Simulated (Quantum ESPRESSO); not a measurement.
# The valence band of H3CF as photoemission sees it, part 4 of 8

Wanted: projected DOS of H3CF, weighted into photoemission and X-ray emission spectra, at several levels of theory.

Quantum ESPRESSO 7.5; DFT, PBE, plane waves, ultrasoft GBRV pseudopotentials, scalar-relativistic (the session's first sound run).

So far. Step 2 (The base run: self-consistent run): At this level the gap is 7.18 eV on the k-mesh of the self-consistent run, which can miss the band edges.

**4. Projected DOS and spectra (continued)**

Shapes are the site's partial DOS without matrix elements, which overweights lines from ligand s bands. Emission peaks, by row:

| line | energy (eV) | height (%) |
| --- | --- | --- |
| F K | -9.533 | 6.604 |
| F K | -3.883 | 59.2 |
| F K | -0.3331 | 100 |
| F K, E along x | -3.783 | 65.43 |
| F K, E along x | -0.2831 | 132.3 |
| F K, E along y | -9.533 | 14.39 |
| F K, E along y | -4.183 | 72.92 |
| F K, E along y | -0.3331 | 45.85 |
| F K, E along z | -3.733 | 51.07 |
| F K, E along z | -0.3831 | 123.5 |
| C K | -3.733 | 100 |
| C K | -0.2831 | 67.92 |
| C K, E along x | -3.683 | 121.2 |
| C K, E along x | -0.2831 | 99.47 |
| C K, E along y | -22.13 | 8.642 |
| C K, E along y | -9.533 | 5.729 |
| C K, E along y | -4.133 | 69.47 |
| C K, E along y | -0.3331 | 30.14 |
| C K, E along z | -3.683 | 118.4 |
| C K, E along z | -0.3831 | 75.75 |

The broadened DOS, unweighted empty DOS has structure finer than the step of the table below, so its rows give means over 0.5 eV, whole bins alone (the curve runs from -0.958 to 17.1 eV). Peaks (eV: height): 7.94: 4.31, 10.94: 9.03, 13.14: 6.46.

Table of broadened DOS, unweighted empty DOS by E, zero at the valence-band maximum; means over each step:

| E (eV) | broadened DOS, unweighted empty DOS (states/eV/cell) |
| --- | --- |
| 6.0 | 4.9e-5 |
| 6.5 | 0.0200 |
| 7.0 | 0.597 |
| 7.5 | 2.76 |
| 8.0 | 4.13 |
| 8.5 | 3.31 |
| 9.0 | 3.06 |
| 9.5 | 3.35 |
| 10.0 | 5.19 |
| 10.5 | 7.19 |
| 11.0 | 8.79 |
| 11.5 | 6.39 |
| 12.0 | 4.21 |
| 12.5 | 5.04 |
| 13.0 | 6.33 |
| 13.5 | 6.11 |
| 14.0 | 4.62 |
| 14.5 | 4.20 |
| 15.0 | 4.10 |
| 15.5 | 3.70 |
| 16.0 | 5.21 |
| 16.5 | 5.94 |

The spectra weight each projected shell by its atomic cross section (Dirac–Hartree–Slater) and angular factor, for unpolarised light with the analyser at 54.7° from the beam. Broadening, on top of any smearing of the DOS itself: a Gaussian of 0.6 eV and a Lorentzian of 0.1 eV plus 0.08 times the binding energy (full widths). Curves are cut 10 eV under the photon energy, above any shell that the free atom's threshold puts out of reach, or at the lower edge of the window: 11.2 eV at 21.2 eV, 22.5 eV at 100 eV, 22.5 eV at 250 eV, 22.5 eV at 1486.7 eV and 22.5 eV at 5414.7 eV. Dipole terms alone, which is rough above 3 keV; no background, satellites or final-state effects.

How the area divides among the shells (%):

| shell | 21.2 eV | 100 eV | 250 eV | 1486.7 eV | 5414.7 eV |
| --- | --- | --- | --- | --- | --- |
| F 2s | 0.0 | 10.5 | 25.1 | 61.7 | 79.0 |
| F 2p | 45.9 | 74.4 | 62.0 | 25.5 | 9.3 |
| C 2s | 2.2 | 5.7 | 8.0 | 11.4 | 11.3 |
| C 2p | 33.7 | 7.9 | 4.2 | 1.1 | 0.3 |
| H 1s | 18.2 | 1.5 | 0.7 | 0.3 | 0.1 |

Cross sections used, in Mb an electron:

| shell | 21.2 eV | 100 eV | 250 eV | 1486.7 eV | 5414.7 eV |
| --- | --- | --- | --- | --- | --- |
| F 2s | - | 0.28 | 0.074 | 0.0014 | 4.0e-5 |
| F 2p | 2.0 | 0.42 | 0.039 | 1.3e-4 | 1.0e-6 |
| C 2s | 0.58 | 0.18 | 0.028 | 3.1e-4 | 6.8e-6 |
| C 2p | 2.7 | 0.079 | 0.0047 | 9.8e-6 | 5.9e-8 |
| H 1s | 1.9 | 0.019 | 0.0011 | 3.0e-6 | 3.7e-8 |

**5. The base run: bands**

The bands are solved at chosen points on the fixed potential.

Contents of bands.in:

```
&control
  calculation = 'bands'
  prefix = 'pes'
  outdir = './tmp'
  pseudo_dir = './pp'
  verbosity = 'high'
/
&system
  ibrav = 0
  nat = 20
  ntyp = 3
  ecutwfc = 40.0
  ecutrho = 200.0
  occupations = 'smearing'
  nbnd = 68
  smearing = 'fd'
  degauss = 0.00147
/
&electrons
  conv_thr = 1.2e-07
  mixing_beta = 0.5
  electron_maxstep = 120
  diago_full_acc = .true.
/
ATOMIC_SPECIES
F 18.9984 f_pbe_v1.4.uspp.F.UPF
C 12.0110 c_pbe_v1.2.uspp.F.UPF
H 1.0080 h_pbe_v1.4.uspp.F.UPF
CELL_PARAMETERS angstrom
 3.959800000 0.000000000 0.000000000
 0.000000000 7.502300000 0.000000000
 -2.638778853 0.000000000 6.300296375
ATOMIC_POSITIONS crystal
F 0.679800000 0.689700000 0.692300000
F 0.320200000 0.189700000 0.807700000
F 0.320200000 0.310300000 0.307700000
F 0.679800000 0.810300000 0.192300000
C 0.875700000 0.849900000 0.731000000
C 0.124300000 0.349900000 0.769000000
C 0.124300000 0.150100000 0.269000000
C 0.875700000 0.650100000 0.231000000
H 0.732400000 0.940600000 0.791400000
H 0.267600000 0.440600000 0.708600000
H 0.267600000 0.059400000 0.208600000
H 0.732400000 0.559400000 0.291400000
H 0.885000000 0.901300000 0.587600000
H 0.115000000 0.401300000 0.912400000
H 0.115000000 0.098700000 0.412400000
H 0.885000000 0.598700000 0.087600000
H 0.147100000 0.828600000 0.849500000
H 0.852900000 0.328600000 0.650500000
H 0.852900000 0.171400000 0.150500000
H 0.147100000 0.671400000 0.349500000
K_POINTS crystal
55
 0.00000000 0.00000000 0.00000000 1
 0.00000000 0.08333333 0.00000000 1
 0.00000000 0.16666667 0.00000000 1
 0.00000000 0.25000000 0.00000000 1
 0.00000000 0.33333333 0.00000000 1
 0.00000000 0.41666667 0.00000000 1
 ! [... 47 more points ...]
 -0.50000000 0.08333333 0.00000000 1
 -0.50000000 0.00000000 0.00000000 1
```

Started as:

```sh
OMP_NUM_THREADS=1 mpirun -n 4 pw.x -nk 4 -in bands.in > bands.out
```

The log of the run:

```text
[banner, memory and clock lines left out]
Program PWSCF v.7.5 starts

          URL

     Atomic positions and unit cell read from directory:
     ./tmp/pes.save/

     Message from routine setup:
     using ibrav=0 with symmetry is DISCOURAGED, use correct ibrav instead

     G-vector sticks info

     bravais-lattice index     =            0
     lattice parameter (alat)  =       7.4829  a.u.
     unit-cell volume          =    1263.0637 (a.u.)^3
     number of atoms/cell      =           20
     number of atomic types    =            3
     number of electrons       =        56.00
     number of Kohn-Sham states=           68
     kinetic-energy cutoff     =      40.0000  Ry
     charge density cutoff     =     200.0000  Ry
     Exchange-correlation=  SLA  PW   PBX  PBC
                           (   1   4   3   4   0   0   0)

     celldm(1)=   7.482938  celldm(2)=   0.000000  celldm(3)=   0.000000
     celldm(4)=   0.000000  celldm(5)=   0.000000  celldm(6)=   0.000000

     crystal axes: (cart. coord. in units of alat)
               a(1) = (   1.000000   0.000000   0.000000 )
               a(2) = (   0.000000   1.894616   0.000000 )
               a(3) = (  -0.666392   0.000000   1.591064 )

     reciprocal axes: (cart. coord. in units 2 pi/alat)
               b(1) = (  1.000000 -0.000000  0.418834 )
               b(2) = (  0.000000  0.527811 -0.000000 )
               b(3) = (  0.000000  0.000000  0.628510 )

     PseudoPot. # 1 for F  read from file:
     ./pp/f_pbe_v1.4.uspp.F.UPF
     Pseudo is Ultrasoft, Zval =  7.0
     Generated by new atomic code, or converted to UPF format
     Using radial grid of  799 points,  4 beta functions with:
                l(1) =   0
                l(2) =   0
                l(3) =   1
                l(4) =   1
     Q(r) pseudized with  8 coefficients,  rinner =    0.950   0.950   0.950

     PseudoPot. # 2 for C  read from file:
     ./pp/c_pbe_v1.2.uspp.F.UPF
     Pseudo is Ultrasoft + core correction, Zval =  4.0
     Generated by new atomic code, or converted to UPF format
     Using radial grid of  721 points,  4 beta functions with:
                l(1) =   0
                l(2) =   0
                l(3) =   1
                l(4) =   1
     Q(r) pseudized with  8 coefficients,  rinner =    1.100   1.100   1.100

     PseudoPot. # 3 for H  read from file:
     ./pp/h_pbe_v1.4.uspp.F.UPF
     Pseudo is Ultrasoft, Zval =  1.0
     Generated by new atomic code, or converted to UPF format
     Using radial grid of  615 points,  2 beta functions with:
                l(1) =   0
                l(2) =   0
     Q(r) pseudized with  8 coefficients,  rinner =    0.700

     atomic species   valence    mass     pseudopotential
     F                 7.00    18.99840     F ( 1.00)
     C                 4.00    12.01100     C ( 1.00)
     H                 1.00     1.00800     H ( 1.00)

      4 Sym. Ops., with inversion, found ( 2 have fractional translation)

                                    s                        frac. trans.

      isym =  1     identity

 cryst.   s( 1) = (     1          0          0      )
                  (     0          1          0      )
                  (     0          0          1      )

 cart.    s( 1) = (  1.0000000  0.0000000  0.0000000 )
                  (  0.0000000  1.0000000  0.0000000 )
                  (  0.0000000  0.0000000  1.0000000 )

      isym =  2     180 deg rotation - cart. axis [0,1,0]

 cryst.   s( 2) = (    -1          0          0      )    f =(  0.0000000 )
                  (     0          1          0      )       (  0.5000000 )
                  (     0          0         -1      )       ( -0.5000000 )

 cart.    s( 2) = ( -1.0000000  0.0000000 -0.0000000 )    f =(  0.3331960 )
                  (  0.0000000  1.0000000  0.0000000 )       (  0.9473079 )
                  (  0.0000000  0.0000000 -1.0000000 )       ( -0.7955321 )

      isym =  3     inversion

 cryst.   s( 3) = (    -1          0          0      )
                  (     0         -1          0      )
                  (     0          0         -1      )

 cart.    s( 3) = ( -1.0000000  0.0000000 -0.0000000 )
                  (  0.0000000 -1.0000000  0.0000000 )
                  (  0.0000000  0.0000000 -1.0000000 )

      isym =  4     inv. 180 deg rotation - cart. axis [0,1,0]

 cryst.   s( 4) = (     1          0          0      )    f =(  0.0000000 )
                  (     0         -1          0      )       (  0.5000000 )
                  (     0          0          1      )       ( -0.5000000 )

 cart.    s( 4) = (  1.0000000  0.0000000  0.0000000 )    f =(  0.3331960 )
                  (  0.0000000 -1.0000000  0.0000000 )       (  0.9473079 )
                  (  0.0000000  0.0000000  1.0000000 )       ( -0.7955321 )

   Cartesian axes

     site n.     atom                  positions (alat units)
         1        F      tau(   1) = (   0.2184569   1.3067166   1.1014938  )
         2        F      tau(   2) = (  -0.2180448   0.3594086   1.2851026  )
         3        F      tau(   3) = (   0.1151512   0.5878993   0.4895705  )
         4        F      tau(   4) = (   0.5516528   1.5352073   0.3059617  )
         5        C      tau(   5) = (   0.3885675   1.6102340   1.1630680  )
         6        C      tau(   6) = (  -0.3881554   0.6629261   1.2235284  )
         7        C      tau(   7) = (  -0.0549594   0.2843818   0.4279963  )
         8        C      tau(   8) = (   0.7217635   1.2316898   0.3675359  )
         9        H      tau(   9) = (   0.2050174   1.7820757   1.2591683  )
        10        H      tau(  10) = (  -0.2046053   0.8347678   1.1274282  )
        11        H      tau(  11) = (   0.1285906   0.1125402   0.3318960  )
        12        H      tau(  12) = (   0.5382134   1.0598481   0.4636361  )
        13        H      tau(  13) = (   0.4934281   1.7076173   0.9349094  )
        14        H      tau(  14) = (  -0.4930160   0.7603094   1.4516871  )
        15        H      tau(  15) = (  -0.1598200   0.1869986   0.6561549  )
        16        H      tau(  16) = (   0.8266241   1.1343065   0.1393772  )
        17        H      tau(  17) = (  -0.4190000   1.5698787   1.3516091  )
        18        H      tau(  18) = (   0.4194120   0.6225708   1.0349873  )
        19        H      tau(  19) = (   0.7526080   0.3247372   0.2394552  )
        20        H      tau(  20) = (  -0.0858040   1.2720451   0.5560770  )

   Crystallographic axes

     site n.     atom                  positions (cryst. coord.)
         1        F      tau(   1) = (  0.6798000  0.6897000  0.6923000  )
         2        F      tau(   2) = (  0.3202000  0.1897000  0.8077000  )
[...]
Computing kpt #:     8  of    14 on this pool

     Computing kpt #:     9  of    14 on this pool

     Computing kpt #:    10  of    14 on this pool

     Computing kpt #:    11  of    14 on this pool

     Computing kpt #:    12  of    14 on this pool

     Computing kpt #:    13  of    14 on this pool

     Computing kpt #:    14  of    14 on this pool

     ethr =  2.14E-10,  avg # of iterations = 29.9

     End of band structure calculation

          k = 0.0000 0.0000 0.0000 (  5411 PWs)   bands (ev):

   -24.9832 -24.9582 -24.9304 -24.9160 -12.6281 -12.3893 -12.2805 -12.1637
    -7.6155  -7.5285  -7.2623  -7.0243  -6.8487  -6.7265  -6.4627  -6.4432
    -6.3451  -6.3168  -6.2368  -6.1426  -3.8728  -3.4675  -3.2577  -3.1923
    -3.1737  -2.9175  -2.8607  -2.8007   4.6246   4.7025   4.9257   6.6762
     7.5313   7.7305   7.9880   8.0653   8.1500   8.3098   9.1137   9.5014
     9.5883   9.9649  10.5961  10.8521  11.0158  11.3734  11.5000  11.8564
    12.4792  12.9957  13.4410  13.8105  14.4336  14.7486  14.7521  14.9383
    15.1080  15.3130  15.9320  16.4242  16.7650  17.1679  17.4205  17.4461
    17.9773  18.1946  18.6557  18.7899

          k = 0.0000 0.0440 0.0000 (  5415 PWs)   bands (ev):

   -24.9828 -24.9586 -24.9301 -24.9163 -12.6227 -12.3857 -12.2869 -12.1679
    -7.6049  -7.5220  -7.2550  -7.0345  -6.8729  -6.7321  -6.4599  -6.4419
    -6.3356  -6.3134  -6.2345  -6.1434  -3.8644  -3.4698  -3.2671  -3.1975
    -3.1685  -2.9224  -2.8574  -2.8005   4.6187   4.6503   5.0095   6.6568
     7.5318   7.7057   7.9303   8.0619   8.2207   8.3443   9.1303   9.5100
     9.5960   9.9696  10.5624  10.8042  10.9941  11.3977  11.5252  11.8091
    12.4526  13.0430  13.3937  13.8546  14.4294  14.6030  14.7654  15.1181
    15.1342  15.3165  15.9720  16.4375  16.7378  17.1013  17.4622  17.4670
    17.9827  18.1145  18.7104  18.7804

          k = 0.0000 0.0880 0.0000 (  5407 PWs)   bands (ev):

[...]
17.9883  18.0166  18.6945  18.7811

          k = 0.0000 0.1320 0.0000 (  5385 PWs)   bands (ev):

[...]
17.8961  18.0667  18.5171  18.8167

          k = 0.0000 0.1759 0.0000 (  5384 PWs)   bands (ev):

[...]
17.8868  18.0890  18.2949  18.6630

          k = 0.0000 0.2199 0.0000 (  5406 PWs)   bands (ev):

[...]
17.9938  18.0827  18.1714  18.4790

          k = 0.0000 0.2639 0.0000 (  5408 PWs)   bands (ev):

[...]
18.0595  18.0595  18.2619  18.2619

          k = 0.0000 0.2639 0.0524 (  5416 PWs)   bands (ev):

[...]
18.1346  18.1346  18.2235  18.2235

          k = 0.0000 0.2639 0.1048 (  5414 PWs)   bands (ev):

[...]
18.1517  18.1517  18.2985  18.2985

          k = 0.0000 0.2639 0.1571 (  5414 PWs)   bands (ev):

[...]
18.2007  18.2007  18.5309  18.5309

          k = 0.0000 0.2639 0.2095 (  5408 PWs)   bands (ev):

[...]
18.2477  18.2477  18.9130  18.9130

          k = 0.0000 0.2639 0.2619 (  5416 PWs)   bands (ev):

[...]
18.1943  18.1943  19.2001  19.2001

          k = 0.0000 0.2639 0.3143 (  5436 PWs)   bands (ev):

[...]
18.1231  18.1231  19.1246  19.1246

          k = 0.0000 0.2199 0.3143 (  5426 PWs)   bands (ev):

[...]
18.1610  18.1610  19.0339  19.0339

          k = 0.0000 0.1759 0.3143 (  5410 PWs)   bands (ev):

[...]
18.2064  18.2064  18.9118  18.9118

          k = 0.0000 0.1320 0.3143 (  5402 PWs)   bands (ev):

[...]
18.1515  18.1515  18.8856  18.8856

          k = 0.0000 0.0880 0.3143 (  5394 PWs)   bands (ev):

[...]
k = 0.0000 0.0440 0.3143 (  5400 PWs)   bands (ev):

[...]
k = 0.0000 0.0000 0.3143 (  5392 PWs)   bands (ev):

[...]
k = 0.0000 0.0000 0.2619 (  5420 PWs)   bands (ev):

[...]
k = 0.0000 0.0000 0.2095 (  5409 PWs)   bands (ev):

[...]
k = 0.0000 0.0000 0.1571 (  5412 PWs)   bands (ev):

[...]
k = 0.0000 0.0000 0.1048 (  5416 PWs)   bands (ev):

[...]
k = 0.0000 0.0000 0.0524 (  5428 PWs)   bands (ev):

[...]
k = 0.0000 0.0000 0.0000 (  5411 PWs)   bands (ev):

[...]
k =-0.0833 0.0000 0.0175 (  5410 PWs)   bands (ev):

[...]
k =-0.1667 0.0000 0.0349 (  5401 PWs)   bands (ev):

[...]
k =-0.2500 0.0000 0.0524 (  5390 PWs)   bands (ev):

[...]
k =-0.3333 0.0000 0.0699 (  5405 PWs)   bands (ev):

[...]
k =-0.4167 0.0000 0.0874 (  5389 PWs)   bands (ev):

[...]
k =-0.5000 0.0000 0.1048 (  5402 PWs)   bands (ev):

[...]
k =-0.5000 0.0440 0.1048 (  5392 PWs)   bands (ev):

[...]
k =-0.5000 0.0880 0.1048 (  5394 PWs)   bands (ev):

[...]
k =-0.5000 0.1320 0.1048 (  5382 PWs)   bands (ev):

[...]
k =-0.5000 0.1759 0.1048 (  5386 PWs)   bands (ev):

[...]
k =-0.5000 0.2199 0.1048 (  5378 PWs)   bands (ev):

[...]
k =-0.5000 0.2639 0.1048 (  5372 PWs)   bands (ev):

[...]
k =-0.4167 0.2639 0.0874 (  5386 PWs)   bands (ev):

[...]
k =-0.3333 0.2639 0.0699 (  5386 PWs)   bands (ev):

[...]
k =-0.2500 0.2639 0.0524 (  5404 PWs)   bands (ev):

[...]
k =-0.1667 0.2639 0.0349 (  5408 PWs)   bands (ev):

[...]
k =-0.0833 0.2639 0.0175 (  5412 PWs)   bands (ev):

[...]
k = 0.0000 0.2639 0.0000 (  5408 PWs)   bands (ev):

[...]
k =-0.0833 0.2639-0.0349 (  5410 PWs)   bands (ev):

[...]
k =-0.1667 0.2639-0.0698 (  5398 PWs)   bands (ev):

[...]
k =-0.2500 0.2639-0.1047 (  5398 PWs)   bands (ev):

[...]
k =-0.3333 0.2639-0.1396 (  5382 PWs)   bands (ev):

[...]
k =-0.4167 0.2639-0.1745 (  5364 PWs)   bands (ev):

[...]
18.7215  18.7215  19.4449  19.4449

          k =-0.5000 0.2639-0.2094 (  5364 PWs)   bands (ev):

[...]
18.6931  18.6931  19.4848  19.4848

          k =-0.5000 0.2199-0.2094 (  5364 PWs)   bands (ev):

[...]
18.5361  18.9180  19.3488  19.5539

          k =-0.5000 0.1759-0.2094 (  5368 PWs)   bands (ev):

[...]
18.4881  19.1546  19.2822  19.5537

          k =-0.5000 0.1320-0.2094 (  5366 PWs)   bands (ev):

[...]
18.5748  19.1577  19.3360  19.6940

          k =-0.5000 0.0880-0.2094 (  5384 PWs)   bands (ev):

[...]
18.7505  19.0125  19.4455  19.5495

          k =-0.5000 0.0440-0.2094 (  5378 PWs)   bands (ev):

[...]
18.8201  19.0299  19.3259  19.5169

          k =-0.5000 0.0000-0.2094 (  5376 PWs)   bands (ev):

   -24.9497 -24.9480 -24.9241 -24.9188 -12.3914 -12.3299 -12.2973 -12.2276
    -7.3817  -7.3755  -7.3449  -7.3392  -7.0398  -6.8049  -6.6769  -6.6673
    -6.5160  -6.4724  -6.3042  -6.2702  -3.7039  -3.4309  -3.4101  -3.1274
    -3.0748  -2.9936  -2.9513  -2.9269   4.9101   5.3236   6.3042   6.5899
     6.6003   7.6812   7.8431   8.1598   8.4285   8.4724   8.6296   8.6577
     9.1890   9.2362   9.8791  10.0107  11.3243  11.7250  11.9147  11.9894
    13.6007  13.7682  14.0600  14.1861  14.2027  14.3550  14.9879  15.1580
    15.8786  15.8886  16.1978  16.5583  17.3821  17.5183  17.9741  18.3641
    18.7578  19.2440  19.2816  19.2869

     XML data file, pseudopotentials, collected wavefunctions

                                        0.00s GPU  (     439 calls)

[... further rows ...]
```

It took 42 s on 4 MPI ranks of Intel Xeon Platinum 8488C (Sapphire Rapids), shared host; 2.8 min of CPU time.

This step gave:

| Item | Value |
| --- | --- |
| gap on the path | 7.226 eV |
| least direct gap on the path | 7.275 eV |
| valence top on path | 2.00e-4 eV |

The electronic bands at the labelled points (eV, zero at the valence-band maximum; v1 is the highest filled band, c1 the lowest empty one):

| point | v4 | v3 | v2 | v1 |
| --- | --- | --- | --- | --- |
| Γ | -0.37 | -0.12 | -0.06 | 0.00 |
| halfway | -0.34 | -0.16 | -0.04 | 0.00 |
| Z | -0.25 | -0.25 | -0.01 | -0.01 |
| halfway | -0.29 | -0.29 | -0.13 | -0.13 |
| D | -0.35 | -0.35 | -0.30 | -0.30 |
| halfway | -0.36 | -0.36 | -0.25 | -0.25 |
| B | -0.34 | -0.34 | -0.21 | -0.21 |
| halfway | -0.34 | -0.22 | -0.16 | -0.08 |
| Γ | -0.37 | -0.12 | -0.06 | 0.00 |
| halfway | -0.26 | -0.21 | -0.16 | -0.11 |
| A | -0.34 | -0.34 | -0.22 | -0.22 |
| halfway | -0.32 | -0.32 | -0.22 | -0.22 |
| E | -0.29 | -0.29 | -0.23 | -0.23 |
| halfway | -0.23 | -0.23 | -0.14 | -0.14 |
| Z | -0.25 | -0.25 | -0.01 | -0.01 |
| halfway | -0.29 | -0.29 | -0.14 | -0.14 |
| C2 | -0.21 | -0.21 | -0.07 | -0.07 |
| halfway | -0.25 | -0.19 | -0.10 | -0.09 |
| Y2 | -0.28 | -0.19 | -0.15 | -0.13 |

At this level the gap is 7.23 eV on the path.

(Continued in part 5 of 8.)

[Logs are printed without paths, hosts, clocks, repeated set-up lines and the standing remarks that a program may print on its own settings, such as how far it seeks lower states.]

[Hosts, paths, dates, database ids (printed as entryN), source tags and the programs' standing remarks are cut or masked in the printed files.]

[Maps of the electrostatic potential energy from the unnamed code leave out the sawtooth potential of an applied field or a dipole correction, so their vacuum need not be flat; work functions include it.]

[Peak lists hold at most the 14 tallest peaks of each spectrum; further lines can be left out.]
